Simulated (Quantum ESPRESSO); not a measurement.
# ZnSe (Stilleite): phonons by level of theory, part 3 of 5

How much do the vibrations of ZnSe (Stilleite) move from one level of theory to another?

Quantum ESPRESSO 7.5; DFT LDA, scalar-relativistic, plane waves, JTH PAW pseudopotentials.

So far, mean static dielectric tensor (ions relaxed, fixed cell): step 6 (zone-centre analysis) 10.8.

## (9) Ground state, PBE, JTH PAW

Level of this step: DFT PBE, scalar-relativistic, plane waves, JTH PAW pseudopotentials (Quantum ESPRESSO).

Input file scf.in:

```
 &control
    calculation='scf',
    prefix='x',
    outdir='./tmp',
    pseudo_dir='./pseudo',
    tprnfor=.true.,
    tstress=.true.,
 /
 &system
    ibrav=2,
    celldm(1)=10.83837934,
    nat=2,
    ntyp=2,
    ecutwfc=50.0,
    ecutrho=250.0,
    occupations='fixed',
    nbnd=11,
 /
 &electrons
    conv_thr=1.0d-12,
    mixing_beta=0.7,
    electron_maxstep=100,
 /
ATOMIC_SPECIES
 Zn     65.3800  Zn.upf
 Se     78.9710  Se.upf
ATOMIC_POSITIONS crystal
 Zn     0.000000000   0.000000000   0.000000000
 Se     0.250000000   0.250000000   0.250000000
K_POINTS automatic
 8 8 8 0 0 0
```

Command:

```console
$ OMP_NUM_THREADS=1 mpirun -n 4 pw.x -nk 4 -in scf.in > scf.out
```

The log of the run:

```text
[banners, grids, parts of the stress and lines that vanish by symmetry left out]
[banner, memory and clock lines left out]
Program PWSCF v.7.5

[...]
kinetic-energy cutoff     =      50.0000  Ry
     charge density cutoff     =     250.0000  Ry
     scf convergence threshold =      1.0E-12
[...]
Exchange-correlation= SLA PW PBX PBC
                           (   1   4   3   4   0   0   0)
[...]
24 Sym. Ops. (no inversion) found
[...]
number of k points=    29
[...]
End of self-consistent calculation
[...]
highest occupied, lowest unoccupied level (ev):     5.6197    6.7679
!    total energy              =    -433.26796848 Ry
[...]
convergence has been achieved in  13 iterations
[...]
atom    1 type  1   force =    -0.00000000    0.00000000   -0.00000000
     atom    2 type  2   force =    -0.00000000    0.00000000   -0.00000000
     Total force =     0.000000     Total SCF correction =     0.000000
[...]
total   stress  (Ry/bohr**3)                   (kbar)     P=        0.10
[...]
XML data file, charge density, pseudopotentials, collected wavefunctions
```

Elapsed: 7.4 s, on 4 MPI ranks of Intel Xeon at 2.60GHz (Ice Lake), shared host; 29 s of CPU time.

This step gave:

| Property | Result |
| --- | --- |
| pressure | 0.01 GPa |
| gap on the k-mesh | 1.148 eV |

## (10) Zone-centre response, PBE, JTH PAW

It starts from a fresh copy of the ground state of step 9.

Input file ph.in:

```
phonons
 &inputph
    prefix='x',
    outdir='./tmp',
    fildyn='g.dyn',
    tr2_ph=1.0d-18,
    epsil=.true.,
 /
0.000000000000 0.000000000000 0.000000000000
```

Command:

```console
$ OMP_NUM_THREADS=1 mpirun -n 4 ph.x -nk 4 -in ph.in > ph.out
```

The log of the run:

```text
[banners, grids, parts of the stress and lines that vanish by symmetry left out]
[banner, memory and clock lines left out]
Program PHONON v.7.5

[...]
Exchange-correlation= PBE
                           (   1   4   3   4   0   0   0)
[...]
kinetic-energy cut-off    =      50.0000  Ry
     charge density cut-off    =     250.0000  Ry
     convergence threshold     =      1.0E-18
[...]
Exchange-correlation= PBE
                           (   1   4   3   4   0   0   0)
[...]
q = (   0.0000000   0.0000000   0.0000000 )
     25 Sym.Ops. (with q -> -q+G )
     G cutoff =  743.8904  (  21187 G-vectors)     FFT grid: ( 40, 40, 40)
     G cutoff =  595.1123  (  15185 G-vectors)  smooth grid: ( 36, 36, 36)
     number of k points=    29
[...]
Mode symmetry, T_d (-43m)  point group:
[...]
Dielectric constant
[...]
End of electric fields calculation
          Dielectric constant in cartesian axis
[...]
Ey  (       -0.00000        2.12241        0.00000 )
      Ez  (        0.00000        0.00000        2.12241 )
           atom    2  Se    Mean Z*:       -2.16313
      Ex  (       -2.16313        0.00000       -0.00000 )
      Ey  (        0.00000       -2.16313       -0.00000 )
      Ez  (       -0.00000       -0.00000       -2.16313 )
          Effective charges Sum: Mean:       -0.04072
[...]
Effective charges (d Force / dE) in cartesian axis with asr applied:
           atom    1  Zn    Mean Z*:        2.14277
[...]
atom    2  Se    Mean Z*:       -2.14277
[...]
q = (    0.000000000   0.000000000   0.000000000 )
[...]
freq (    1) =      -0.550752 [THz] =     -18.371107 [cm-1]
     freq (    2) =      -0.550752 [THz] =     -18.371107 [cm-1]
     freq (    3) =      -0.550752 [THz] =     -18.371107 [cm-1]
     freq (    4) =       5.808766 [THz] =     193.759575 [cm-1]
     freq (    5) =       5.808766 [THz] =     193.759575 [cm-1]
     freq (    6) =       5.808766 [THz] =     193.759575 [cm-1]
[...]
Mode symmetry, T_d (-43m)  point group:
     freq (   1-   3) =        -18.4  [cm-1]   --> T_2  G_15 P_4   I+R
     freq (   4-   6) =        193.8  [cm-1]   --> T_2  G_15 P_4   I+R
```

Wall time 96 s (4 MPI ranks).

This step gave:

* miss of the charge sum rule: 0.04072 e
* largest acoustic frequency at the zone centre before the sum rule: -18.37 cm⁻¹
* highest optical zone-centre mode (no LO-TO term): 193.8 cm⁻¹
* lowest optical zone-centre mode: 193.8 cm⁻¹
* mean high-frequency dielectric constant: 8.026
* largest Born charge in size (third of the trace): 2.163 e

Born charge (rows field, columns displacement), before the sum rule (e), principal values of the symmetric part by kind of site:

| atom | atoms with these values | low | middle | high | mean |
| --- | --- | --- | --- | --- | --- |
| Zn1 | 1 | 2.12 | 2.12 | 2.12 | 2.12 |
| Se2 | 1 | -2.16 | -2.16 | -2.16 | -2.16 |

In full for Se2:

```
-2.16  0.00  0.00
 0.00 -2.16  0.00
 0.00  0.00 -2.16
```

The acoustic modes at Γ come out as far as 18.4 cm⁻¹ from zero, where they should vanish, a sizeable error of basis and grid; the Born charges miss their sum rule by 0.041 e, which is fair.

## (11) Zone-centre analysis, PBE, JTH PAW

Input file dynmat.in:

```
 &input
    fildyn='g.dyn',
    asr='simple',
    fileig='dynmat.eig',
    lperm=.true.,
 /
```

Command:

```console
$ dynmat.x -in dynmat.in > dynmat.out
```

The log of the run:

```text
[banners, grids, parts of the stress and lines that vanish by symmetry left out]
[banner, memory and clock lines left out]
Program DYNMAT v.7.5

     Reading Dynamical Matrix from file g.dyn
     ...Force constants read
     ...epsilon and Z* read
     A direction for q was not specified:TO-LO splitting will be absent

     Polarizability (A^3 units)
     multiply by 0.299227 for Clausius-Mossotti correction
        26.370814   -0.000000    0.000000
        -0.000000   26.370814    0.000000
[...]
IR activities are in (D/A)^2/amu units

# mode   [cm-1]    [THz]      IR
    1      0.00    0.0000    0.0000
    2      0.00    0.0000    0.0000
    3      0.00    0.0000    0.0000
    4    194.78    5.8393    2.9616
    5    194.78    5.8393    2.9616
    6    194.78    5.8393    2.9616

Electronic dielectric permittivity tensor (relative, adimensional)
[...]
... with zone-center polar mode contributions
[...]
0.000000   11.555691    0.000000
         0.000000    0.000000   11.555691
```

Elapsed: 0.58 s, on 1 thread.

Numbers from this step:

```yaml
highest_optical_zone_centre_mode_no_lo_to_term: 194.8 cm⁻¹
lowest_optical_zone_centre_mode: 194.8 cm⁻¹
mean_static_dielectric_constant: 11.56
```

Unit eigenvectors of the mass-weighted matrix after the sum rule; no LO-TO term. Modes at Γ, with each element's share of the kinetic energy:

| mode | frequency (cm⁻¹) | symmetry | Zn % | Se % |
| --- | --- | --- | --- | --- |
| 1 | 0.0 | acoustic | 45 | 55 |
| 2 | 0.0 | acoustic | 45 | 55 |
| 3 | 0.0 | acoustic | 45 | 55 |
| 4 | 194.8 | T2 | 55 | 45 |
| 5 | 194.8 | T2 | 55 | 45 |
| 6 | 194.8 | T2 | 55 | 45 |

With PBE and JTH PAW the highest optical mode lies at 195 cm⁻¹, -11.1 % from the first level, in a cell 9.4 % larger.

## (12) Check by a frozen phonon, PBE, JTH PAW

The atoms are moved along one mode, by 0.015 Å at most in any Cartesian component, and the restoring forces give its frequency without the response code: a check of the response kernel of this functional.

Input file frozen.in:

```
 &control
    calculation='scf',
    prefix='x',
    outdir='./tmp',
    pseudo_dir='./pseudo',
    tprnfor=.true.,
 /
 &system
    ibrav=2,
    celldm(1)=10.83837934,
    nat=2,
    ntyp=2,
    ecutwfc=50.0,
    ecutrho=250.0,
    occupations='fixed',
    nbnd=11,
 /
 &electrons
    conv_thr=1.0d-11,
    mixing_beta=0.7,
    electron_maxstep=100,
 /
ATOMIC_SPECIES
 Zn     65.3800  Zn.upf
 Se     78.9710  Se.upf
ATOMIC_POSITIONS crystal
 Zn    -0.002615326   0.002615326  -0.002615326
 Se     0.252165372   0.247834628   0.252165372
K_POINTS automatic
 8 8 8 0 0 0
```

Command:

```console
$ OMP_NUM_THREADS=1 mpirun -n 4 pw.x -nk 4 -in frozen.in > frozen.out
```

The log of the run:

```text
[banners, grids, parts of the stress and lines that vanish by symmetry left out]
[banner, memory and clock lines left out]
Program PWSCF v.7.5

     file Zn.upf: wavefunction(s)  0S 0P 0P 3D 0D renormalized
     file Se.upf: wavefunction(s)  0S 4P 0P renormalized

     G-vector sticks info

     bravais-lattice index     =            2
     lattice parameter (alat)  =      10.8384  a.u.
     unit-cell volume          =     318.2974 (a.u.)^3
     number of atoms/cell      =            2
     number of atomic types    =            2
     number of electrons       =        18.00
     number of Kohn-Sham states=           11
     kinetic-energy cutoff     =      50.0000  Ry
     charge density cutoff     =     250.0000  Ry
     scf convergence threshold =      1.0E-11
     mixing beta               =       0.7000
     number of iterations used =            8  plain     mixing
     Exchange-correlation= SLA PW PBX PBC
                           (   1   4   3   4   0   0   0)

     celldm(1)=  10.838379  celldm(2)=   0.000000  celldm(3)=   0.000000
     celldm(4)=   0.000000  celldm(5)=   0.000000  celldm(6)=   0.000000

     crystal axes: (cart. coord. in units of alat)
               a(1) = (  -0.500000   0.000000   0.500000 )
               a(2) = (   0.000000   0.500000   0.500000 )
               a(3) = (  -0.500000   0.500000   0.000000 )

     reciprocal axes: (cart. coord. in units 2 pi/alat)
               b(1) = ( -1.000000 -1.000000  1.000000 )
               b(2) = (  1.000000  1.000000  1.000000 )
               b(3) = ( -1.000000  1.000000 -1.000000 )

     PseudoPot. # 1 for Zn read from file:
     ./pseudo/Zn.upf
     Pseudo is Projector augmented-wave + core cor, Zval = 12.0
     Shape of augmentation charge: SINC**2
     Using radial grid of 1049 points,  6 beta functions with:
                l(1) =   0
                l(2) =   0
                l(3) =   1
                l(4) =   1
                l(5) =   2
                l(6) =   2
     Q(r) pseudized with 0 coefficients

     PseudoPot. # 2 for Se read from file:
     ./pseudo/Se.upf
     Pseudo is Projector augmented-wave + core cor, Zval =  6.0
     Shape of augmentation charge: BESSEL
     Using radial grid of 1059 points,  4 beta functions with:
                l(1) =   0
                l(2) =   0
                l(3) =   1
                l(4) =   1
     Q(r) pseudized with 0 coefficients

     atomic species   valence    mass     pseudopotential
     Zn               12.00    65.38000     Zn( 1.00)
     Se                6.00    78.97100     Se( 1.00)

      4 Sym. Ops. (no inversion) found

   Cartesian axes

     site n.     atom                  positions (alat units)
         1        Zn     tau(   1) = (   0.0026153   0.0000000   0.0000000  )
         2        Se     tau(   2) = (  -0.2521654   0.2500000   0.2500000  )

     number of k points=    95
                       cart. coord. in units 2pi/alat
        k(    1) = (   0.0000000   0.0000000   0.0000000), wk =   0.0039062
        k(    2) = (  -0.1250000   0.1250000  -0.1250000), wk =   0.0156250
        k(    3) = (  -0.2500000   0.2500000  -0.2500000), wk =   0.0156250
        [... further k-points left out ...]

     Dense  grid:    21187 G-vectors     FFT dimensions: (  40,  40,  40)

     Smooth grid:    15185 G-vectors     FFT dimensions: (  36,  36,  36)

     Check: negative core charge=   -0.000006

     Initial potential from superposition of free atoms

     starting charge      17.9998, renormalised to      18.0000

     negative rho (up, down):  2.390E-04 0.000E+00
     Starting wfcs are   26 randomized atomic wfcs
     Checking if some PAW data can be deallocated...

     per-process dynamical memory:    31.9 Mb

     Self-consistent Calculation

     iteration #  1     ecut=    50.00 Ry     beta= 0.70
     Davidson diagonalization with overlap
     ethr =  1.00E-02,  avg # of iterations =  5.1

     Threshold (ethr) on eigenvalues was too large:
     Diagonalizing with lowered threshold

     Davidson diagonalization with overlap
     ethr =  5.86E-04,  avg # of iterations =  4.4

     negative rho (up, down):  7.011E-04 0.000E+00

     total energy              =    -433.19322587 Ry
     estimated scf accuracy    <       0.09834088 Ry

     iteration #  2     ecut=    50.00 Ry     beta= 0.70
     Davidson diagonalization with overlap
     ethr =  5.46E-04,  avg # of iterations =  3.6

     negative rho (up, down):  6.239E-04 0.000E+00

     total energy              =    -433.23314647 Ry
     estimated scf accuracy    <       0.08269709 Ry

     iteration #  3     ecut=    50.00 Ry     beta= 0.70
     Davidson diagonalization with overlap
     ethr =  4.59E-04,  avg # of iterations =  2.2

     negative rho (up, down):  7.200E-04 0.000E+00

     total energy              =    -433.26731463 Ry
     estimated scf accuracy    <       0.00073384 Ry

     iteration #  4     ecut=    50.00 Ry     beta= 0.70
     Davidson diagonalization with overlap
     ethr =  4.08E-06,  avg # of iterations =  5.7

     negative rho (up, down):  7.240E-04 0.000E+00

     total energy              =    -433.26772271 Ry
     estimated scf accuracy    <       0.00016686 Ry

     iteration #  5     ecut=    50.00 Ry     beta= 0.70
     Davidson diagonalization with overlap
     ethr =  9.27E-07,  avg # of iterations =  3.3

     negative rho (up, down):  7.074E-04 0.000E+00

     total energy              =    -433.26781884 Ry
     estimated scf accuracy    <       0.00001245 Ry

     iteration #  6     ecut=    50.00 Ry     beta= 0.70
     Davidson diagonalization with overlap
     ethr =  6.92E-08,  avg # of iterations =  3.9

     negative rho (up, down):  6.902E-04 0.000E+00

     total energy              =    -433.26782561 Ry
     estimated scf accuracy    <       0.00000921 Ry

     iteration #  7     ecut=    50.00 Ry     beta= 0.70
     Davidson diagonalization with overlap
     ethr =  5.12E-08,  avg # of iterations =  3.0

     negative rho (up, down):  6.864E-04 0.000E+00

     total energy              =    -433.26783190 Ry
     estimated scf accuracy    <       0.00000043 Ry

     iteration #  8     ecut=    50.00 Ry     beta= 0.70
     Davidson diagonalization with overlap
     ethr =  2.38E-09,  avg # of iterations =  3.0

     negative rho (up, down):  6.855E-04 0.000E+00

     total energy              =    -433.26783203 Ry
     estimated scf accuracy    <       0.00000002 Ry

     iteration #  9     ecut=    50.00 Ry     beta= 0.70
     Davidson diagonalization with overlap
     ethr =  1.26E-10,  avg # of iterations =  4.5

     negative rho (up, down):  6.852E-04 0.000E+00

     total energy              =    -433.26783206 Ry
     estimated scf accuracy    <          4.2E-09 Ry

     iteration # 10     ecut=    50.00 Ry     beta= 0.70
     Davidson diagonalization with overlap
     ethr =  2.33E-11,  avg # of iterations =  2.7

     negative rho (up, down):  6.852E-04 0.000E+00

     total energy              =    -433.26783206 Ry
     estimated scf accuracy    <          2.0E-10 Ry

     iteration # 11     ecut=    50.00 Ry     beta= 0.70
     Davidson diagonalization with overlap
     ethr =  1.14E-12,  avg # of iterations =  5.0

     negative rho (up, down):  6.851E-04 0.000E+00

     total energy              =    -433.26783206 Ry
     estimated scf accuracy    <          6.4E-11 Ry

     iteration # 12     ecut=    50.00 Ry     beta= 0.70
     Davidson diagonalization with overlap
     ethr =  3.53E-13,  avg # of iterations =  3.0

     negative rho (up, down):  6.851E-04 0.000E+00

     End of self-consistent calculation

          k = 0.0000 0.0000 0.0000 (  1917 PWs)   bands (ev):

    -7.4179  -0.8131  -0.7994  -0.7857  -0.4613  -0.4612   5.5873   5.6205
     5.6494   6.7683  11.4471

          k =-0.1250 0.1250-0.1250 (  1889 PWs)   bands (ev):

    -7.3236  -0.8031  -0.7848  -0.7713  -0.4626  -0.4625   4.3036   5.4623
     5.5075   7.7675  11.3651

     [... levels at further k-points left out ...]

     highest occupied, lowest unoccupied level (ev):     5.6494    6.7683

!    total energy              =    -433.26783206 Ry
     total all-electron energy =      -433.267832 Ry
     estimated scf accuracy    <          4.5E-12 Ry

     The total energy is the sum of the following terms:
     one-electron contribution =     -92.25655825 Ry
     hartree contribution      =      44.93360941 Ry
     xc contribution           =     -27.37460854 Ry
     ewald contribution        =     -86.79585382 Ry
     one-center paw contrib.   =    -271.77442087 Ry

     convergence has been achieved in  12 iterations

     negative rho (up, down):  6.851E-04 0.000E+00

     Forces acting on atoms (cartesian axes, Ry/au):

     atom    1 type  1   force =    -0.00527147    0.00000000    0.00000000
     atom    2 type  2   force =     0.00527147    0.00000000    0.00000000

     Total force =     0.007455     Total SCF correction =     0.000000

     XML data file, charge density, pseudopotentials, collected wavefunctions
```

Elapsed: 13 s, on 4 MPI ranks; 51 s of CPU time.

Read from the output:

```
gap on the k-mesh              : 1.119 eV
frequency from the forces      : 193.9 cm⁻¹
frequency from linear response : 194.8 cm⁻¹
```

The forces give 193.9 cm⁻¹ against 194.8 cm⁻¹ from linear response after the sum rule and 193.8 cm⁻¹ before it.

## (13) Relaxation, vdW-DF-cx, GBRV ultrasoft

The potential files change with the level, under the same file names as before; they were made for another functional, which input_dft overrides.

This step: DFT vdW-DF-cx, scalar-relativistic, plane waves, GBRV ultrasoft pseudopotentials (Quantum ESPRESSO 7.5).

Input file relax.in:

```
 &control
    calculation='vc-relax',
    prefix='x',
    outdir='./tmp',
    pseudo_dir='./pseudo',
    tprnfor=.true.,
    tstress=.true.,
    forc_conv_thr=2.0d-05,
    etot_conv_thr=1.0d-07,
    nstep=40,
 /
 &system
    ibrav=2,
    celldm(1)=10.51842125,
    nat=2,
    ntyp=2,
    ecutwfc=54,
    ecutrho=324.0,
    input_dft='vdw-df-cx',
    occupations='fixed',
    nbnd=15,
 /
 &electrons
    conv_thr=1.0d-11,
    mixing_beta=0.7,
    electron_maxstep=100,
 /
 &ions
 /
 &cell
    press_conv_thr=0.2,
 /
ATOMIC_SPECIES
 Zn     65.3800  Zn.upf
 Se     78.9710  Se.upf
ATOMIC_POSITIONS crystal
 Zn     0.000000000   0.000000000   0.000000000
 Se     0.250000000   0.250000000   0.250000000
K_POINTS automatic
 8 8 8 0 0 0
```

Command:

```console
$ OMP_NUM_THREADS=1 mpirun -n 4 pw.x -nk 4 -in relax.in > relax.out
```

The log of the run:

```text
[banners, grids, parts of the stress and lines that vanish by symmetry left out]
[banner, memory and clock lines left out]
Program PWSCF v.7.5

[...]
Exchange-correlation= VDW-DF-CX
                           (   1   4  27   0   1   0   0)
[...]
kinetic-energy cutoff     =      54.0000  Ry
     charge density cutoff     =     324.0000  Ry
     scf convergence threshold =      1.0E-11
[...]
energy convergence thresh.=      1.0E-07
     force convergence thresh. =      2.0E-05
     press convergence thresh. =      2.0E-01
     Exchange-correlation= VDW-DF-CX
                           (   1   4  27   0   1   0   0)
[...]
24 Sym. Ops. (no inversion) found
[...]
number of k points=    29
[...]
End of self-consistent calculation
[...]
highest occupied, lowest unoccupied level (ev):     6.9954    8.3629
[...]
kinetic-energy cutoff     =      54.0000  Ry
     charge density cutoff     =     324.0000  Ry
     scf convergence threshold =      1.0E-13
[...]
press convergence thresh. =      2.0E-01
     Exchange-correlation= VDW-DF-CX
                           (   1   4  27   0   1   0   0)
[...]
24 Sym. Ops. (no inversion) found
[...]
number of k points=    29
[...]
End of self-consistent calculation
[...]
highest occupied, lowest unoccupied level (ev):     6.4177    7.6158
!    total energy              =    -504.55871830 Ry
[...]
convergence has been achieved in  13 iterations
[...]
atom    1 type  1   force =    -0.00000000   -0.00000000    0.00000000
     atom    2 type  2   force =     0.00000000    0.00000000   -0.00000000
     Total force =     0.000000     Total SCF correction =     0.000000
[...]
total   stress  (Ry/bohr**3)                   (kbar)     P=        0.65
[...]
XML data file, charge density, pseudopotentials, collected wavefunctions
```

The job ended after 64 s (4 MPI ranks).

Relaxation path:

| step | energy less that of the first step (eV) | largest force (eV/Å) | pressure (GPa) | volume (Å³) |
| --- | --- | --- | --- | --- |
| 1 | 0.0000 | 0.0000 | 3.02 | 43.11 |
| 2 | -0.0101 | 0.0000 | 1.85 | 43.78 |
| 3 | -0.0159 | 0.0000 | 0.65 | 44.52 |
| 4 | -0.0168 | 0.0000 | 0.03 | 44.93 |
| 5 | -0.0168 | 0.0000 | 0.00 | 44.95 |
| 6 | -0.0168 | 0.0000 | 0.00 | 44.95 |
| 7 | -0.0186 | 0.0000 | 0.07 | 44.95 |

| conventional cell, symmetrised | before | after | change |
| --- | --- | --- | --- |
| a (Å) | 5.566 | 5.644 | +1.4 % |
| b (Å) | 5.566 | 5.644 | +1.4 % |
| c (Å) | 5.566 | 5.644 | +1.4 % |
| volume (Å³/atom) | 21.56 | 22.48 | +4.3 % |

Final coordinates:

```
Zn Se
1.0
    -2.82214    0.00000    2.82214
     0.00000    2.82214    2.82214
    -2.82214    2.82214    0.00000
Zn Se
1 1
Cartesian
  0.0000 0.0000 0.0000
  -1.4111 1.4111 1.4111
```

This step gave:

| Property | Result |
| --- | --- |
| volume per atom | 22.48 Å³ |
| pressure | 0.065 GPa |
| gap on the k-mesh | 1.198 eV |

The volume changes by +4.3 % from the cell with which this run began.

(Continued in part 4 of 5.)

[Host names and launcher messages were left out of these logs when they were recorded.]

[Logs are printed without paths, hosts, clocks, repeated set-up lines and the standing remarks that a program may print on its own settings, such as how far it seeks lower states.]

[Hosts, paths, dates, database ids (printed as entryN), source tags and the programs' standing remarks are cut or masked in the printed files.]
